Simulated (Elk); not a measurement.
## Which kernel shows the exciton? All-electron spectra of InP (F-43m)

Aim: the absorption spectrum of InP (F-43m) from independent particles, RPA, two TDDFT kernels and the Bethe-Salpeter equation.

Calculated with Elk 11.2.3 (patched build); PBE with a scissors shift, linear response and BSE, all-electron APW+lo.

This is a report of a sequence of runs, with most program output left out.

### Step 1. The starting structure

The structure is cubic, space group F-43m (No. 216). Conventional cell: a = 5.869 Å, b = 5.869 Å, c = 5.869 Å, α = 90.00°, β = 90.00°, γ = 90.00°. In has 4 P at 2.54 Å nearest. P has 4 In at 2.54 Å nearest. Farther neighbours are not listed.

The cell and positions come from the Crystallography Open Database and are kept as given unless a step says otherwise.

### Step 2. Ground state

Input file elk.in:

```
tasks
  0

xctype
  20

rgkmax
  8.5

gmaxvr
  18.0

lmaxapw
  10

lmaxo
  8

nxlo
  2

lorbcnd
  .true.

autolinengy
  .true.

tshift
  .false.

ngridk
  6 6 6

swidth
  0.0005

maxscl
  80

sppath
  './'

avec
  -0.0000000000 5.5451178538 5.5451178538
  5.5451178538 -0.0000000000 5.5451178538
  5.5451178538 5.5451178538 -0.0000000000

atoms
  2
  'In.in'
  1
  0.0000000000 0.0000000000 0.0000000000
  'P.in'
  1
  0.2500000000 0.2500000000 0.2500000000
```

Run with:

```console
OMP_NUM_THREADS=8 elk > log
```

The job ended after 12 s (8 threads of Arm Neoverse V2, shared host; peak memory 0.23 GiB; 57 s of CPU time).

Gap 0.69 eV, least direct gap 0.69 eV on this mesh.

### Step 3. TB09 potential

The TB09 potential is fitted to give wider gaps than a GGA at the cost of a density functional; the difference of the two least direct gaps sets the scissors shift.

Edit elk.in of step 2 so:

```diff
@@ -4,3 +4,3 @@
 xctype
-  20
+  100 208 12
 
@@ -18,9 +18,3 @@
 
-nxlo
-  2
-
 lorbcnd
-  .true.
-
-autolinengy
   .true.
@@ -37,3 +31,12 @@
 maxscl
-  80
+  35
+
+mixtype
+  3
+
+epspot
+  1.e-5
+
+epsengy
+  1.0
```

Run with:

```console
OMP_NUM_THREADS=8 elk > log
```

Run time: 39 s. Hardware: 8 threads; peak memory 0.3 GiB.

Gap 1.69 eV, least direct gap 1.69 eV on this mesh. The potential's own target was not met, but the gap had settled. The shift taken is 0.997 eV.

### Step 4. Shifted mesh for spectra

Spectra converge faster on a mesh shifted off the symmetry points, so the states are solved again there.

Edit elk.in of step 3 so:

```diff
@@ -4,3 +4,3 @@
 xctype
-  100 208 12
+  20
 
@@ -18,3 +18,9 @@
 
+nxlo
+  2
+
 lorbcnd
+  .true.
+
+autolinengy
   .true.
@@ -25,3 +31,3 @@
 ngridk
-  6 6 6
+  4 4 4
 
@@ -31,12 +37,9 @@
 maxscl
-  35
+  80
 
-mixtype
-  3
+vkloff
+  0.05 0.15 0.25
 
-epspot
-  1.e-5
-
-epsengy
-  1.0
+nempty
+  10
```

Run with:

```console
OMP_NUM_THREADS=8 elk > log
```

Wall time 23 s (8 threads); peak memory 0.29 GiB.

Gap 1.17 eV, least direct gap 1.17 eV on this mesh.

### Step 5. Independent particles

The simplest spectrum: a sum over transitions, no local fields.

Edit elk.in of step 4 so:

```diff
@@ -1,3 +1,4 @@
 tasks
-  0
+  120
+  121
 
@@ -33,8 +34,2 @@
 
-swidth
-  0.0005
-
-maxscl
-  80
-
 vkloff
@@ -44,2 +39,20 @@
   10
+
+swidth
+  0.00551
+
+scissor
+  0.03665
+
+gmaxrf
+  2.5
+
+wplot
+  213 100 0
+  0.0 0.3927
+
+optcomp
+  1 1
+  2 2
+  3 3
```

Run with:

```console
OMP_NUM_THREADS=8 elk > log
```

It took 1.5 s on 8 threads; peak memory 0.16 GiB.

ε(0) = 11.80, tallest peak 35.4 at 5.27 eV.

### Step 6. RPA with local fields

Local fields come in through the Hartree kernel.

Edit elk.in of step 5 so:

```diff
@@ -1,4 +1,3 @@
 tasks
-  120
-  121
+  320
 
@@ -47,3 +46,3 @@
 gmaxrf
-  2.5
+  1.5
 
@@ -57,2 +56,5 @@
   3 3
+
+fxctype
+  1
```

Run with:

```console
OMP_NUM_THREADS=8 elk > log
```

Wall time 3.2 s (8 threads); peak memory 0.17 GiB; 19 s of CPU time.

ε(0) = 11.20, tallest peak 30.1 at 5.32 eV.

### Step 7. Bootstrap kernel

The bootstrap kernel is long-ranged and tied to the screening, and can bind an exciton.

Edit elk.in of step 6 so:

```diff
@@ -58,3 +58,3 @@
 fxctype
-  1
+  210
```

Run with:

```console
OMP_NUM_THREADS=8 elk > log
```

Elapsed: 3.7 s, on 8 threads; peak memory 0.17 GiB.

ε(0) = 12.02, tallest peak 30.0 at 5.27 eV.

### Step 8. Adiabatic LDA kernel

A local kernel lacks the 1/q² term that binds excitons in a solid.

Edit elk.in of step 7 so:

```diff
@@ -58,3 +58,3 @@
 fxctype
-  210
+  3
```

Run with:

```console
OMP_NUM_THREADS=8 elk > log
```

Elapsed: 4.9 s, on 8 threads; peak memory 0.17 GiB.

ε(0) = 11.35, tallest peak 31.4 at 5.32 eV.

### Step 9. Inverse dielectric matrix

The static inverse dielectric matrix screens the electron-hole attraction in the next steps.

Edit elk.in of step 8 so:

```diff
@@ -1,3 +1,3 @@
 tasks
-  320
+  180
 
@@ -46,3 +46,3 @@
 gmaxrf
-  1.5
+  2.5
 
@@ -56,5 +56,2 @@
   3 3
-
-fxctype
-  3
```

Run with:

```console
OMP_NUM_THREADS=8 elk > log
```

Wall time 42 s (8 threads); peak memory 0.18 GiB.

### Step 10. BSE

Light makes an electron and a hole together. The Bethe-Salpeter equation adds their screened attraction and their exchange, in a window of bands around the gap.

Edit elk.in of step 9 so:

```diff
@@ -1,3 +1,5 @@
 tasks
-  180
+  185
+  186
+  187
 
@@ -57,2 +59,8 @@
 
+nvbse
+  3
+
+ncbse
+  3
+
 sppath
```

Run with:

```console
OMP_NUM_THREADS=8 elk > log
```

The job ended after 24 s (8 threads; peak memory 0.25 GiB).

ε(0) = 12.92, tallest peak 33.6 at 3.16 eV; lowest state 1.944 eV.

The ε₂, BSE has structure finer than the step of the table below, so its rows give means over 0.25 eV, whole bins alone (the curve runs from 0 to 10.6 eV). Peaks (eV: height): 1.957: 16.1, 3.161: 33.6, 4.766: 29.5.

Broadening 0.15 eV; scissors 1.00 eV from TB09; shifted mesh; transition window only; mean of xx, yy and zz. Limits: finite bands, cutoff and mesh; coarse k mesh; exciton not shown settled in the k mesh. ε₂, BSE against photon energy; means over each step:

```csv
photon energy (eV),"ε₂, BSE"
0.25,0.0977
0.50,0.209
0.75,0.353
1.00,0.573
1.25,0.981
1.50,2.03
1.75,6.61
2.00,13.2
2.25,5.82
2.50,4.52
2.75,7.18
3.00,21.7
3.25,30.9
3.50,19.7
3.75,8.54
4.00,4.78
4.25,6.27
4.50,17.4
4.75,28.6
5.00,23.1
5.25,11.9
5.50,6.14
5.75,4.60
6.00,4.67
6.25,5.00
6.50,6.11
6.75,5.64
7.00,3.75
7.25,3.40
7.50,3.02
7.75,2.69
8.00,2.67
8.25,2.86
8.50,2.81
8.75,2.12
9.00,1.77
9.25,1.51
9.50,1.23
9.75,1.00
10.00,0.781
10.25,0.627
10.50,0.511
```

### Step 11. BSE, triplet (no exchange term)

Edit elk.in of step 10 so:

```diff
@@ -65,2 +65,5 @@
 
+hxbse
+  .false.
+
 sppath
```

Run with:

```console
OMP_NUM_THREADS=8 elk > log
```

It took 17 s on 8 threads; peak memory 0.24 GiB.

The lowest triplet lies at 1.919 eV; without spin-orbit coupling triplets are dark, so no spectrum is read.

### Step 12. BSE, no direct term

Edit elk.in of step 11 so:

```diff
@@ -65,3 +65,3 @@
 
-hxbse
+hdbse
   .false.
```

Run with:

```console
OMP_NUM_THREADS=8 elk > log
```

Run time: 8.4 s. Hardware: 8 threads; peak memory 0.24 GiB; 60 s of CPU time.

ε(0) = 10.77, tallest peak 30.4 at 5.37 eV; lowest state 2.181 eV.

### Step 13. BSE, fewer transitions

Edit elk.in of step 12 so:

```diff
@@ -60,9 +60,6 @@
 nvbse
-  3
+  2
 
 ncbse
-  3
-
-hdbse
-  .false.
+  2
```

Run with:

```console
OMP_NUM_THREADS=8 elk > log
```

Elapsed: 18 s, on 8 threads; peak memory 0.24 GiB; 2.2 min of CPU time.

ε(0) = 12.06, tallest peak 33.1 at 3.21 eV; lowest state 1.945 eV.

### Step 14. BSE, beyond Tamm-Dancoff

Edit elk.in of step 13 so:

```diff
@@ -60,6 +60,9 @@
 nvbse
-  2
+  3
 
 ncbse
-  2
+  3
+
+bsefull
+  .true.
```

Run with:

```console
OMP_NUM_THREADS=8 elk > log
```

It took 39 s on 8 threads; peak memory 0.26 GiB; 4.4 min of CPU time.

ε(0) = 12.93, tallest peak 33.6 at 3.16 eV; lowest state 1.944 eV.

### Step 15. BSE, more valence bands than there are

Edit elk.in of step 14 so:

```diff
@@ -60,3 +60,3 @@
 nvbse
-  3
+  200
 
@@ -64,5 +64,2 @@
   3
-
-bsefull
-  .true.
```

Run with:

```console
OMP_NUM_THREADS=8 elk > log
```

Run time: 0.48 s. Hardware: 8 threads; peak memory 0.11 GiB.

The run stopped with an error after 0.48 s.

The program's words: Error(genidxbse): not enough valence states, reduce nvbse

The fault put into this input: more valence bands than there are.

### Step 16. The spectra together

All on the shifted 4×4×4 mesh, broadened by 0.15 eV. Times are wall times on 8 threads of Arm Neoverse V2, shared host, good to a factor of about two. BSE times leave out the screening step.

```csv
level,ε(0),tallest peak (eV),height,lowest state (eV),binding (eV),time
independent particles,11.80,5.27,35.4,-,-,1.5 s
RPA with local fields,11.20,5.32,30.1,-,-,3.2 s
bootstrap kernel,12.02,5.27,30.0,-,-,3.7 s
adiabatic LDA kernel,11.35,5.32,31.4,-,-,4.9 s
BSE,12.92,3.16,33.6,1.944,0.220,24 s
"BSE, triplet (no exchange term)",-,-,-,1.919,0.244,17 s
"BSE, no direct term",10.77,5.37,30.4,2.181,-0.017,8.4 s
"BSE, fewer transitions",12.06,3.21,33.1,1.945,0.219,18 s
"BSE, beyond Tamm-Dancoff",12.93,3.16,33.6,1.944,0.220,39 s
```

### Step 17. What came out

| Item | Value |
| --- | --- |
| PBE gap | 0.69 eV |
| TB09 gap | 1.69 eV (loop not fully converged; the shift rests on it) |
| lowest exciton, BSE | 1.94 eV (not settled in the k mesh) |
| kernel nearest to BSE | bootstrap kernel |

In words: Judged by the weight under ε₂ up to 1 eV above the direct gap, bootstrap kernel comes nearest to BSE (56 % of it); the others hold 46 % (RPA with local fields), 46 % (adiabatic LDA kernel) and 45 % (independent particles). BSE puts the lowest exciton at 1.94 eV, 0.22 eV under the least direct gap on this mesh; one mesh cell's Coulomb term is 0.25 eV, so the binding is not shown settled. Local fields lower ε(0) from 11.80 to 11.20. BSE gives 12.92 from its narrow window of bands, against 10.77 without the direct term. No kernel puts its tallest peak under the direct gap; smaller peaks under it are not judged by this test. The variant «triplet (no exchange term)» moves the lowest state by −0.025 eV. The variant «no direct term» moves the lowest state by +0.237 eV. The variant «fewer transitions» moves the lowest state by under 1 meV. The variant «beyond Tamm-Dancoff» moves the lowest state by under 1 meV. The mesh is coarse, so peak shapes are jagged and only trends between levels carry over. The shifted mesh breaks the symmetry, so axes that should agree can differ.

[Paths, hosts, dates, memory and timing lines, banners, echoed tables and standing remarks are left out of the program output.]

[Logs are printed without paths, hosts, clocks, repeated set-up lines and the standing remarks that a program may print on its own settings, such as how far it seeks lower states.]

[Runs of the session that timed out or met a known fault of the program may be left out.]

[Hosts, paths, dates, database ids (printed as entryN), source tags and the programs' standing remarks are cut or masked in the printed files.]
